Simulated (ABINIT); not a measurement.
# Phonons of CsH (Fm-3m) against volume, part 4 of 5

Wanted: mode Grüneisen parameters of CsH (Fm-3m).

ABINIT 10.8.3; DFT LDA, scalar-relativistic, plane waves, PseudoDojo norm-conserving pseudopotentials.

So far. Step 9 (Dispersion): All branches are real along the path. Step 10 (Sums over the zone): At 300 K the heat capacity has reached 78 % of the Dulong-Petit value.

The database entry behind the starting cell differs from later determinations by our own check (0.1 to 0.3 % short, probably kX units), so it need not match the best structure at ambient conditions.

## Step 14: Dispersion, volume × 0.98

anaddb transforms the dynamical matrices to force constants, with the dipole-dipole part treated apart, and back along the path; points of the mesh come back as solved, but for the sum rule and, in polar crystals, the LO-TO term at Γ; the rest is interpolation.

The input, anaddb.abi:

```
ddb_filepath "all_DDB"
output_file "anaddb.abo"
outdata_prefix "anaddb"
ifcflag 1
ngqpt 2 2 2
nqshft 1
q1shft 0.0 0.0 0.0
asr 1
chneut 1
dipdip 1
dipquad 0
quadquad 0
enunit 0
eivec 0
nph1l 62
qph1l 
    0.0 5.0d-06 5.0d-06 1.0
    0.0 0.05 0.05 1.0
    0.0 0.1 0.1 1.0
    0.0 0.15 0.15 1.0
    0.0 0.2 0.2 1.0
    0.0 0.25 0.25 1.0
    0.0 0.3 0.3 1.0
    0.0 0.35 0.35 1.0
    0.0 0.4 0.4 1.0
    0.0 0.45 0.45 1.0
    0.0 0.5 0.5 1.0
    0.0 0.5125 0.4875 1.0
    0.0 0.525 0.475 1.0
    0.0 0.5375 0.4625 1.0
    0.0 0.55 0.45 1.0
    0.0 0.5625 0.4375 1.0
    0.0 0.575 0.425 1.0
    0.0 0.5875 0.4125 1.0
    0.0 0.6 0.4 1.0
    0.0 0.6125 0.3875 1.0
    0.0 0.625 0.375 1.0
    -0.375 0.375 0.0 1.0
    -0.3375 0.3375 0.0 1.0
    -0.3 0.3 0.0 1.0
    -0.2625 0.2625 0.0 1.0
    -0.225 0.225 0.0 1.0
    -0.1875 0.1875 0.0 1.0
    -0.15 0.15 0.0 1.0
    -0.1125 0.1125 0.0 1.0
    -0.075 0.075 0.0 1.0
    -0.0375 0.0375 0.0 1.0
    0.0 5.0d-06 0.0 1.0
    0.0 0.05 0.0 1.0
    0.0 0.1 0.0 1.0
    0.0 0.15 0.0 1.0
    0.0 0.2 0.0 1.0
    0.0 0.25 0.0 1.0
    0.0 0.3 0.0 1.0
    0.0 0.35 0.0 1.0
    0.0 0.4 0.0 1.0
    0.0 0.45 0.0 1.0
    0.0 0.5 0.0 1.0
    -0.025 0.5 0.025 1.0
    -0.05 0.5 0.05 1.0
    -0.075 0.5 0.075 1.0
    -0.1 0.5 0.1 1.0
    -0.125 0.5 0.125 1.0
    -0.15 0.5 0.15 1.0
    -0.175 0.5 0.175 1.0
    -0.2 0.5 0.2 1.0
    -0.225 0.5 0.225 1.0
    -0.25 0.5 0.25 1.0
    -0.225 0.5 0.275 1.0
    -0.2 0.5 0.3 1.0
    -0.175 0.5 0.325 1.0
    -0.15 0.5 0.35 1.0
    -0.125 0.5 0.375 1.0
    -0.1 0.5 0.4 1.0
    -0.075 0.5 0.425 1.0
    -0.05 0.5 0.45 1.0
    -0.025 0.5 0.475 1.0
    0.0 0.5 0.5 1.0
```

The input, mrgddb.in:

```
all_DDB
merged
3
dfpt_gammao_DS2_DDB
dfpt_qo_DS1_DDB
dfpt_qo_DS2_DDB
```

Started as:

```sh
mrgddb < mrgddb.in > mrgddb.log
OMP_NUM_THREADS=1 anaddb anaddb.abi > anaddb.log
```

Numbers of over 12 decimals in the logs are rounded to 6 here.

anaddb.abo, the main output file:

```text
[banners, grids, parts of the stress and lines that vanish by symmetry left out]
-outvars_anaddb: echo values of input variables ----------------------

 Flags :
[...]
Dielectric Tensor and Effective Charges
[...]
Effective charge tensors after
[...]
Phonon wavevector (reduced coordinates) :  0.00000  0.00001  0.00001
 Phonon energies in Hartree :
[...]
Phonon frequencies in cm-1    :
-  0.000000E+00  0.000000E+00  0.000000E+00  4.674358E+02  4.674358E+02
-  7.358967E+02
[...]
Phonon wavevector (reduced coordinates) :  0.00000  0.05000  0.05000
 Phonon energies in Hartree :
[...]
Phonon frequencies in cm-1    :
-  6.671838E+00  6.671838E+00  1.560062E+01  4.728221E+02  4.728221E+02
-  7.347749E+02
[...]
Phonon wavevector (reduced coordinates) :  0.00000  0.10000  0.10000
 Phonon energies in Hartree :
[...]
Phonon frequencies in cm-1    :
-  1.260368E+01  1.260368E+01  3.002106E+01  4.867700E+02  4.867700E+02
-  7.305913E+02
[...]
Phonon energies in Hartree :
[...]
Phonon frequencies in cm-1    :
-  4.261019E+01  4.419084E+01  6.254375E+01  5.705168E+02  5.787310E+02
-  7.200680E+02
  Phonon wavevector (reduced coordinates) : -0.10000  0.50000  0.10000
 Phonon energies in Hartree :
[...]
Phonon frequencies in cm-1    :
-  4.239278E+01  4.473524E+01  6.090200E+01  5.610738E+02  5.741301E+02
-  6.966567E+02
  Phonon wavevector (reduced coordinates) : -0.12500  0.50000  0.12500
 Phonon energies in Hartree :
[...]
Phonon frequencies in cm-1    :
-  4.224841E+01  4.509752E+01  5.887656E+01  5.511127E+02  5.686254E+02
-  6.695068E+02
  Phonon wavevector (reduced coordinates) : -0.15000  0.50000  0.15000
 Phonon energies in Hartree :
[...]
Phonon frequencies in cm-1    :
[...]
Phonon wavevector (reduced coordinates) : -0.02500  0.50000  0.47500
 Phonon energies in Hartree :
[...]
Phonon frequencies in cm-1    :
-  2.581787E+01  2.645884E+01  5.588247E+01  4.868502E+02  4.870767E+02
-  5.304044E+02
  Phonon wavevector (reduced coordinates) :  0.00000  0.50000  0.50000
 Phonon energies in Hartree :
[...]
Phonon frequencies in cm-1    :
-  2.543750E+01  2.543750E+01  5.602106E+01  4.854949E+02  4.854949E+02
-  5.297086E+02
-
```

The job ended after 0.63 s (1 thread of Arm Neoverse V1, shared host).

Anaddb, dipole-dipole term. The phonon branches at the labelled points (cm⁻¹):

```csv
point,branch 1,branch 2,branch 3,branch 4,branch 5,branch 6
Γ,0,0,0,467,467,736
halfway,24,24,59,525,525,679
X,25,25,56,486,486,530
halfway,30,35,54,494,511,538
U,37,49,50,516,558,572
jump to K,37,49,50,516,558,572
halfway,29,41,54,529,559,721
Γ,0,0,0,467,467,736
halfway,34,34,46,529,529,745
L,43,43,65,585,585,753
halfway,42,45,59,551,569,670
W,44,44,49,547,548,548
halfway,33,40,53,513,517,543
X,25,25,56,486,486,530
```

The phonon branches as a text plot (rows in cm⁻¹):

```
    738 |***                     *******************
    706 |   ***                **                   **
    675 |      *             **                       *
    643 |       *           *                          *
    612 |        *         *                            *
    581 |         **      ******               ********
    549 |           *  **** ******           **      **********
    518 |   ******   *******    ****       **               *****
    487 | **      *******         ****   **                    **
    455 |*                            ***
    424 |
    392 |
    361 |
    330 |
    298 |
    267 |
    235 |
    204 |
    173 |
    141 |
    110 |
     78 |        *                              ****
     47 |   ***** ******************       **********************
     16 |***************        ************                  ***
         Γ           X  U|K            Γ         L        W     X
```

## Step 15: Sums over the zone, volume × 0.98

Sums over the zone need many more wavevectors than were solved, so the interpolation is sampled on a dense mesh.

The input, anaddb.abi:

```
ddb_filepath "all_DDB"
output_file "anaddb.abo"
outdata_prefix "anaddb"
ifcflag 1
ngqpt 2 2 2
nqshft 1
q1shft 0.0 0.0 0.0
asr 1
chneut 1
dipdip 1
dipquad 0
quadquad 0
prtdos 2
ng2qpt 13 13 13
dosdeltae 4.5563e-06
ntemper 11
temperinc 100.0
tempermin 0.0
```

Started as:

```sh
OMP_NUM_THREADS=1 anaddb anaddb.abi > anaddb.log
```

anaddb.abo, the main output file:

```text
[banners, grids, parts of the stress and lines that vanish by symmetry left out]
-outvars_anaddb: echo values of input variables ----------------------

 Flags :
[...]
Phonon DOS information :
[...]
Dielectric Tensor and Effective Charges
[...]
Effective charge tensors after
[...]
-Debye temperature from DOS:     0.1568353406E+03 (K)

-
```

Wall time 1.6 s (1 thread).

This step gave:

- zero-point energy per atom: 58.01 meV
- heat capacity at 300 K: 19.23 J/(mol atoms K)
- vibrational entropy at 300 K: 35.69 J/(mol atoms K)

The phonon density of states has structure finer than the step of the table below, so its rows give means over 25 cm⁻¹, whole bins alone (the curve runs from -30 to 780 cm⁻¹). Peaks (cm⁻¹: height): 40.0: 0.136, 60.0: 0.0959, 535.0: 0.0393.

Tetrahedra. Table of phonon density of states by wavenumber; means over each step:

```csv
wavenumber (cm⁻¹),phonon density of states (1/cm⁻¹/cell)
0,3.4e-4
25,0.0370
50,0.0780
75,0.00541
100,0
125,0
150,0
175,0
200,0
225,0
250,0
275,0
300,0
325,0
350,0
375,0
400,0
425,0
450,0
475,6.9e-4
500,0.00695
525,0.0274
550,0.0312
575,0.0194
600,0.00388
625,0.00420
650,0.00465
675,0.00523
700,0.00610
725,0.00843
750,0.00192
```

## Step 16: Ground state, volume × 1.02

The response is built on these wavefunctions, so the potential is converged far more tightly than an energy would need.

The input, gs.abi:

```
# ground state
tolvrs 1.0d-16
prtden 1
prtwf 1

# basis, mesh and filling
ecut 31.0
ngkpt 6 6 6
nshiftk 1
shiftk 0.0 0.0 0.0
istwfk *1
occopt 1
nband 5
nstep 100
diemac 9.0
prtebands 0
prtgsr 0

# cell and atoms
acell 3*1.0 Angstrom
rprim 
    -3.067577601 0.0 3.067577601
    0.0 3.067577601 3.067577601
    -3.067577601 3.067577601 0.0
ntypat 2
znucl 55 1
natom 2
typat 1 2
xred 
    0.0 0.0 0.0
    0.5 0.5 0.5
pp_dirpath "./pseudo"
pseudos "Cs.upf, H.upf"
```

Started as:

```sh
OMP_NUM_THREADS=1 mpirun -n 4 abinit gs.abi > gs.log
```

gs.abo, the main output file:

```text
[banners, grids, parts of the stress and lines that vanish by symmetry left out]
- input  file    -> gs.abi
- output file    -> gs.abo
- root for input  files -> gsi
[...]
Symmetries : space group Fm -3 m (#225); Bravais cF (face-center cubic)
[...]
mpw =        3250          nfft =       91125          nkpt =          16
[...]
== DATASET  1 ==================================================================
[...]
cutoff_energies: {ecut:  31.0, pawecutdg:  -1.0, }
[...]
ETOT  1  -24.002969140330    -2.400E+01 9.298E-03 2.283E+02
 ETOT  2  -24.027521489892    -2.455E-02 1.524E-05 3.616E+00
 ETOT  3  -24.028206033294    -6.845E-04 8.813E-06 2.386E-01
 ETOT  4  -24.028223246815    -1.721E-05 6.219E-07 2.689E-04
 ETOT  5  -24.028223304821    -5.801E-08 1.373E-08 4.933E-05
[...]
ETOT 13  -24.028223310193    -7.425E-13 5.107E-18 5.536E-16
 ETOT 14  -24.028223310192     1.783E-12 8.435E-19 5.330E-17
 At SCF step   14       vres2   =  5.33E-17 < tolvrs=  1.00E-16 =>converged.
[...]
sigma(1 1)=  8.69176764E-06  sigma(3 2)=  0.00000000E+00
  sigma(2 2)=  8.69176764E-06  sigma(3 1)=  0.00000000E+00
  sigma(3 3)=  8.69176764E-06  sigma(2 1)=  0.00000000E+00
[...]
convergence: {deltae:  1.783E-12, res2:  5.330E-17, residm:  8.435E-19, diffor: null, }
etotal    :  -2.40282233E+01
[...]
sigma(1 1)=  8.69176764E-06  sigma(3 2)=  0.00000000E+00
  sigma(2 2)=  8.69176764E-06  sigma(3 1)=  0.00000000E+00
  sigma(3 3)=  8.69176764E-06  sigma(2 1)=  0.00000000E+00
[...]
- sigma(1 1)=  2.55720633E-01  sigma(3 2)=  0.00000000E+00
- sigma(2 2)=  2.55720633E-01  sigma(3 1)=  0.00000000E+00
- sigma(3 3)=  2.55720633E-01  sigma(2 1)=  0.00000000E+00
[...]
fcart     -0.0000000000E+00 -0.0000000000E+00 -0.0000000000E+00
           strten      8.6917676381E-06  8.6917676381E-06  8.6917676381E-06
================================================================================

[key lines of the parts left out:]
pressure_GPa:  -2.5572E-01
```

The job ended after 6.6 s (4 MPI ranks; 26 s of CPU time).

Numbers from this step:

```
volume per atom : 28.87 Å³
pressure        : -0.2557 GPa
```

## Step 17: Zone-centre response, volume × 1.02

The derivative of the wavefunctions by k comes first, since the response to a field is built on it; then the field and the displacements that symmetry doesn't supply are solved at q = 0.

It reads the wavefunctions written in step 16.

The input, dfpt_gamma.abi:

```
ndtset 2

# common to the responses
getwfk_filepath "gso_WFK"
kptopt 2
nqpt 1
qpt 0.0 0.0 0.0
asr 0
chneut 0

# d/dk
rfelfd1 2
rfdir1 1 1 1
iscf1 -3
tolwfr1 1.0d-20

# displacements, field
rfphon2 1
rfatpol2 1 2
rfdir2 1 1 1
rfelfd2 3
getddk2 1
tolvrs2 1.0d-10
prtwf2 0

# basis, mesh and filling
ecut 31.0
ngkpt 6 6 6
nshiftk 1
shiftk 0.0 0.0 0.0
istwfk *1
occopt 1
nband 5
nstep 100
diemac 9.0
prtebands 0
prtgsr 0

# cell and atoms
acell 3*1.0 Angstrom
rprim 
    -3.067577601 0.0 3.067577601
    0.0 3.067577601 3.067577601
    -3.067577601 3.067577601 0.0
ntypat 2
znucl 55 1
natom 2
typat 1 2
xred 
    0.0 0.0 0.0
    0.5 0.5 0.5
pp_dirpath "./pseudo"
pseudos "Cs.upf, H.upf"
```

Started as:

```sh
OMP_NUM_THREADS=1 mpirun -n 4 abinit dfpt_gamma.abi > dfpt_gamma.log
```

dfpt_gamma.abo, the main output file:

```text
[banners, grids, parts of the stress and lines that vanish by symmetry left out]
- input  file    -> dfpt_gamma.abi
- output file    -> dfpt_gamma.abo
- root for input  files -> dfpt_gammai
[...]
DATASET    1 : space group Fm -3 m (#225); Bravais cF (face-center cubic)
[...]
nfft =       91125          nkpt =         112
[...]
DATASET    2 : space group Fm -3 m (#225); Bravais cF (face-center cubic)
[...]
nfft =       91125          nkpt =         112
[...]
== DATASET  1 ==================================================================
[...]
cutoff_energies: {ecut:  31.0, pawecutdg:  -1.0, }
[...]
-  1.00000   1.00000  180309                  znucl, zion, pspdat
[...]
Perturbation : derivative vs k along direction   1
[...]
-ETOT  1  -10.019047938766     -1.002E+01 7.831E-02 0.000E+00
 ETOT  2  -10.024730619393     -5.683E-03 4.687E-04 0.000E+00
[...]
3    4   3    2        -1.1536194166         0.0000000000
  Phonon wavevector (reduced coordinates) :  0.00000  0.00000  0.00000
 Phonon energies in Hartree :
[...]
Phonon frequencies in cm-1    :
-  1.719171E-02  1.719428E-02  1.720196E-02  4.372918E+02  4.372918E+02
-  4.372918E+02
  Phonon at Gamma, with non-analyticity in the
[...]
Phonon energies in Hartree :
[...]
Phonon frequencies in cm-1    :
-  1.719171E-02  1.719428E-02  1.032431E-01  4.372918E+02  4.372918E+02
-  7.124252E+02
  Phonon at Gamma, with non-analyticity in the
[...]
Phonon energies in Hartree :
[...]
Phonon frequencies in cm-1    :
-  1.719171E-02  1.720196E-02  1.032419E-01  4.372918E+02  4.372918E+02
-  7.124252E+02
  Phonon at Gamma, with non-analyticity in the
[...]
Phonon energies in Hartree :
[...]
Phonon frequencies in cm-1    :
-  1.719428E-02  1.720196E-02  1.032414E-01  4.372918E+02  4.372918E+02
-  7.124252E+02
[...]
fcart2     0.0000000000E+00  0.0000000000E+00  0.0000000000E+00
           strten2     0.0000000000E+00  0.0000000000E+00  0.0000000000E+00
================================================================================
```

Elapsed: 2.2 min, on 4 MPI ranks.

Numbers from this step:

```yaml
miss_of_the_charge_sum_rule: 0.003935 e
largest_acoustic_frequency_at_the_zone_centre_before_the_sum_rule: 0.02 cm⁻¹
highest_optical_zone_centre_mode_no_lo_to_term: 437.3 cm⁻¹
lowest_optical_zone_centre_mode: 437.3 cm⁻¹
mean_high_frequency_dielectric_constant: 3.584
largest_born_charge_in_size_third_of_the_trace: 1.154 e
```

Born charge (rows field, columns displacement), before the sum rule (e), principal values of the symmetric part by kind of site:

```csv
atom,atoms with these values,low,middle,high,mean
Cs1,1,1.15,1.15,1.15,1.15
H2,1,-1.15,-1.15,-1.15,-1.15
```

In full for Cs1:

```
1.15 0.00 0.00
0.00 1.15 0.00
0.00 0.00 1.15
```

## Step 18: Linear response on the mesh, volume × 1.02

Linear response treats each wavevector in the unit cell, with no supercell; the 2×2×2 mesh fixes the range of the force constants to be had.

The input, dfpt_q.abi:

```
ndtset 2

# wavevectors
qpt1 0.5 0.0 0.0
qpt2 0.5 0.5 0.0

# displacements
getwfk_filepath "gso_WFK"
getwfq_filepath "gso_WFK"
kptopt 3
nqpt 1
rfphon 1
rfatpol 1 2
rfdir 1 1 1
tolvrs 1.0d-10
prtwf 0

# basis, mesh and filling
ecut 31.0
ngkpt 6 6 6
nshiftk 1
shiftk 0.0 0.0 0.0
istwfk *1
occopt 1
nband 5
nstep 100
diemac 9.0
prtebands 0
prtgsr 0

# cell and atoms
acell 3*1.0 Angstrom
rprim 
    -3.067577601 0.0 3.067577601
    0.0 3.067577601 3.067577601
    -3.067577601 3.067577601 0.0
ntypat 2
znucl 55 1
natom 2
typat 1 2
xred 
    0.0 0.0 0.0
    0.5 0.5 0.5
pp_dirpath "./pseudo"
pseudos "Cs.upf, H.upf"
```

Started as:

```sh
OMP_NUM_THREADS=1 mpirun -n 4 abinit dfpt_q.abi > dfpt_q.log
```

dfpt_q.abo, the main output file:

```text
[banners, grids, parts of the stress and lines that vanish by symmetry left out]
- input  file    -> dfpt_q.abi
- output file    -> dfpt_q.abo
- root for input  files -> dfpt_qi
[...]
DATASET    1 : space group Fm -3 m (#225); Bravais cF (face-center cubic)
[...]
nfft =       91125          nkpt =         216
[...]
DATASET    2 : space group Fm -3 m (#225); Bravais cF (face-center cubic)
[...]
nfft =       91125          nkpt =         216
[...]
== DATASET  1 ==================================================================
[...]
cutoff_energies: {ecut:  31.0, pawecutdg:  -1.0, }
[...]
Perturbation : displacement of atom   1   along direction   1
[...]
-ETOT  1   1.492166     -7.372E+02 3.124E+00 1.509E+03
 ETOT  2   1.100618     -3.915E-01 6.709E-03 3.871E+01
 ETOT  3   1.096111     -4.507E-03 2.234E-04 6.331E+01
 ETOT  4   1.092950     -3.161E-03 2.218E-05 8.483E-02
 ETOT  5   1.092929     -2.061E-05 2.327E-06 1.450E-01
[...]
== DATASET  2 ==================================================================
[...]
cutoff_energies: {ecut:  31.0, pawecutdg:  -1.0, }
[...]
Perturbation : displacement of atom   1   along direction   1
[...]
-ETOT  1   1.343379     -7.019E+02 3.122E+00 5.875E+02
[...]
At SCF step   11       vres2   =  7.23E-11 < tolvrs=  1.00E-10 =>converged.
[...]
Perturbation : displacement of atom   2   along direction   1
[...]
-ETOT  1   1.269288     -6.361E+01 2.567E-01 7.229E+03
[...]
ETOT 11  0.598707     -3.055E-12 2.123E-13 1.754E-10
 ETOT 12  0.598707     -2.558E-12 1.588E-14 5.757E-12
 At SCF step   12       vres2   =  5.76E-12 < tolvrs=  1.00E-10 =>converged.
[...]
Phonon wavevector (reduced coordinates) :  0.50000  0.50000  0.00000
 Phonon energies in Hartree :
[...]
Phonon frequencies in cm-1    :
-  2.907823E+01  2.907823E+01  5.810833E+01  4.582701E+02  4.582701E+02
-  5.086885E+02
[...]
strten1     0.0000000000E+00  0.0000000000E+00  0.0000000000E+00
           strten2     0.0000000000E+00  0.0000000000E+00  0.0000000000E+00
================================================================================
```

Elapsed: 3.5 min, on 4 MPI ranks; 14 min of CPU time.

Numbers from this step:

- lowest mode on the q mesh (acoustic ones at the zone centre apart): 29.08 cm⁻¹

Frequencies (cm⁻¹) before the sum rule at the irreducible wavevectors but Γ, which is solved apart; negative means imaginary. Frequencies by wavevector:

```csv
q (fractions),star,mode 1,mode 2,mode 3,mode 4,mode 5,mode 6
0.5 0 0,4,40.6,40.6,63.45,550,550,726.4
0.5 0.5 0,3,29.08,29.08,58.11,458.3,458.3,508.7
```

(Part 4 of 5 ends here.)

[Host names and launcher messages were left out of these logs when they were recorded.]

[Logs are printed without paths, hosts, clocks, repeated set-up lines and the standing remarks that a program may print on its own settings, such as how far it seeks lower states.]

[Hosts, paths, dates, database ids (printed as entryN), source tags and the programs' standing remarks are cut or masked in the printed files.]
